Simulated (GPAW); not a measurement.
# Cost against accuracy in the optics of SiO2 (Stishovite), part 2 of 2

How far do the settings move the optical read-outs of SiO2 (Stishovite)?

GPAW 26.7.0; DFT, LDA, plane-wave PAW (GPAW data sets), scalar-relativistic, RPA, optical limit.

So far, electronic dielectric constant ε∞, mean over x, y and z (by symmetry where fewer were run): step 4 (dielectric function, RPA) 3.35.

## 8. Scissors of 1.6 eV

df.py

```python
from gpaw.response.df import DielectricFunction

df = DielectricFunction('full.gpw', frequencies={'type': 'nonlinear', 'domega0': 0.03, 'omega2': 8},
                        ecut=50,
                        eta=0.15,
                        nbands=52,
                        eshift=1.6,
                        txt='df.txt')
for direction in ['x', 'z']:
    df.get_dielectric_function(xc='RPA', direction=direction, filename=f'df_{direction}.csv')
```

On the command line:

```sh
> OMP_NUM_THREADS=1 python df.py
```

Numbers of over 12 decimals in the logs are rounded to 6 here.

What it wrote:

```text
Using integrator: PointIntegrator
NonLinearFrequencyDescriptor(from 0.000 to 65.392 eV, 498 points)
Nonperiodic BCs:  [False False False]
Using integrator: PointIntegrator
NonLinearFrequencyDescriptor(from 0.000 to 65.392 eV, 498 points)
Nonperiodic BCs:  [False False False]

Calculating chi0 body with:
    Ground state adapter containing:
    Number of spins: 1
    Number of kpoints: 539
    Number of irreducible kpoints: 96
    Number of completely occupied states: 16
    Number of partially occupied states: 16

    Linear response parametrization:
    q_c: [0.0, 0.0, 0.0]
[...]
Calculating chi0 optical extensions with:
    Ground state adapter containing:
    Number of spins: 1
    Number of kpoints: 539
    Number of irreducible kpoints: 96
    Number of completely occupied states: 16
    Number of partially occupied states: 16

    Linear response parametrization:
    Number of frequency points: 498
    Planewave cutoff: 50.0
    Number of bands: 52
    Number of planewaves: 39
    Broadening (eta): 0.15
Integrating chi0 head and wings.

Symmetries of q_c:
    Direct symmetries (Uq -> q): 8
    Indirect symmetries (TUq -> q): 0
In total 8 allowed symmetries.

96 groups of equivalent kpoints. 82.189239% reduction.

Integral kind: spectral function wings
```

It took 38 s on 1 thread of Arm Neoverse N1, shared host; peak memory 0.24 GiB.

Numbers from this step:

| Item | Value |
| --- | --- |
| electronic dielectric constant ε∞, mean over x, y and z (by symmetry where fewer were run) | 3.115 |

The Im ε, E ∥ x has structure finer than the step of the table below, so its rows give means over 0.5 eV, whole bins alone (the curve runs from 0 to 14.0 eV). Peaks (eV: height): base run 12.10: 4.80, 13.77: 5.01; scissors of 1.6 eV 13.69: 4.80.

The runs together, line E ∥ x. Im ε, E ∥ x against photon energy; means over each step:

```tsv
photon energy (eV)	base run	scissors of 1.6 eV
0.5	0.00200	0.00136
1.0	0.00406	0.00274
1.5	0.00622	0.00418
2.0	0.00855	0.00569
2.5	0.0111	0.00731
3.0	0.0141	0.00909
3.5	0.0176	0.0111
4.0	0.0219	0.0133
4.5	0.0275	0.0160
5.0	0.0354	0.0191
5.5	0.0486	0.0231
6.0	0.0856	0.0282
6.5	0.231	0.0353
7.0	0.474	0.0469
7.5	0.723	0.0753
8.0	0.778	0.196
8.5	1.02	0.413
9.0	1.58	0.684
9.5	2.22	0.765
10.0	2.51	0.973
10.5	2.42	1.42
11.0	2.58	2.08
11.5	3.17	2.54
12.0	4.43	2.42
12.5	4.43	2.52
13.0	4.22	3.02
13.5	4.24	4.18
```

ε∞ goes from 3.35 to 3.11, at about the same cost with the bands' step included (this step alone took 38 s, against 38 s).

## 9. Scissors of 2 eV

Changes to df.py since step 8:

```diff
@@ -6,3 +6,3 @@
                         nbands=52,
-                        eshift=1.6,
+                        eshift=2.0,
                         txt='df.txt')
```

On the command line:

```sh
> OMP_NUM_THREADS=1 python df.py
```

What it wrote:

```text
Using integrator: PointIntegrator
NonLinearFrequencyDescriptor(from 0.000 to 65.392 eV, 498 points)
Nonperiodic BCs:  [False False False]
Using integrator: PointIntegrator
NonLinearFrequencyDescriptor(from 0.000 to 65.392 eV, 498 points)
Nonperiodic BCs:  [False False False]

Calculating chi0 body with:
    Ground state adapter containing:
    Number of spins: 1
    Number of kpoints: 539
    Number of irreducible kpoints: 96
    Number of completely occupied states: 16
    Number of partially occupied states: 16

    Linear response parametrization:
    q_c: [0.0, 0.0, 0.0]
[...]
Calculating chi0 optical extensions with:
    Ground state adapter containing:
    Number of spins: 1
    Number of kpoints: 539
    Number of irreducible kpoints: 96
    Number of completely occupied states: 16
    Number of partially occupied states: 16

    Linear response parametrization:
    Number of frequency points: 498
    Planewave cutoff: 50.0
    Number of bands: 52
    Number of planewaves: 39
    Broadening (eta): 0.15
Integrating chi0 head and wings.

Symmetries of q_c:
    Direct symmetries (Uq -> q): 8
    Indirect symmetries (TUq -> q): 0
In total 8 allowed symmetries.

96 groups of equivalent kpoints. 82.189239% reduction.

Integral kind: spectral function wings
```

The job ended after 37 s (1 thread; peak memory 0.24 GiB).

Numbers from this step:

```
electronic dielectric constant ε∞, mean over x, y and z (by symmetry where fewer were run) : 3.064
```

The Im ε, E ∥ x has structure finer than the step of the table below, so its rows give means over 0.5 eV, whole bins alone (the curve runs from 0 to 14.0 eV). Peaks (eV: height): base run 12.10: 4.80, 13.77: 5.01.

The runs together, line E ∥ x. The Im ε, E ∥ x by photon energy; means over each step:

```tsv
photon energy (eV)	base run	scissors of 2 eV
0.5	0.00200	0.00125
1.0	0.00406	0.00251
1.5	0.00622	0.00382
2.0	0.00855	0.00519
2.5	0.0111	0.00666
3.0	0.0141	0.00826
3.5	0.0176	0.0100
4.0	0.0219	0.0120
4.5	0.0275	0.0143
5.0	0.0354	0.0170
5.5	0.0486	0.0203
6.0	0.0856	0.0243
6.5	0.231	0.0298
7.0	0.474	0.0375
7.5	0.723	0.0505
8.0	0.778	0.0874
8.5	1.02	0.232
9.0	1.58	0.474
9.5	2.22	0.721
10.0	2.51	0.776
10.5	2.42	1.02
11.0	2.58	1.58
11.5	3.17	2.21
12.0	4.43	2.51
12.5	4.43	2.42
13.0	4.22	2.58
13.5	4.24	3.17
```

ε∞ goes from 3.35 to 3.06, at about the same cost with the bands' step included (this step alone took 37 s, against 38 s).

## 10. Runs side by side

Times include the step that made the bands; memory is that of the last step alone.

Times are for 1 thread of Arm Neoverse N1, shared host. Results by setting:

```tsv
no.	run	electronic dielectric constant ε∞, mean over x, y and z (by symmetry where fewer were run)	time	memory (GiB)
1	dielectric function, RPA	3.352	4.8 min	0.24
2	scissors of 0.4 eV	3.287	4.8 min	0.24
3	scissors of 0.8 eV	3.226	4.8 min	0.24
4	scissors of 1.2 eV	3.169	4.8 min	0.24
5	scissors of 1.6 eV	3.115	4.7 min	0.24
6	scissors of 2 eV	3.064	4.7 min	0.24
```

## 11. Results

| Quantity | Value |
| --- | --- |
| electronic dielectric constant ε∞, mean over x, y and z (by symmetry where fewer were run) (RPA) | 3.35 |

In words: ε∞ moves most in “scissors of 2 eV” (-9 %), “scissors of 1.6 eV” (-7 %) and “scissors of 1.2 eV” (-5 %). On the mesh the gap is 5.61 eV and the least direct gap 5.61 eV. Across the runs of step 10 the electronic dielectric constant ε∞, mean over x, y and z (by symmetry where fewer were run) runs from 3.06 (scissors of 2 eV) to 3.35 (dielectric function, RPA). Excitons and phonon-assisted transitions are missing; LDA gaps are as a rule too small, which pulls the onset down and ε∞ up. The sum runs over mesh points, so small or evenly spaced maxima can still be ripples of the mesh. In this version of GPAW the matrix elements of the optical limit are incomplete, which can lower ε − 1 by up to a tenth where first-row anions or d states rule, and shift it by more in d metals.

[Machine, clock and banner lines and Python warnings are left out of the logs.]

[Logs are printed without paths, hosts, clocks, repeated set-up lines and the standing remarks that a program may print on its own settings, such as how far it seeks lower states.]

[Hosts, paths, dates, database ids (printed as entryN), source tags and the programs' standing remarks are cut or masked in the printed files.]
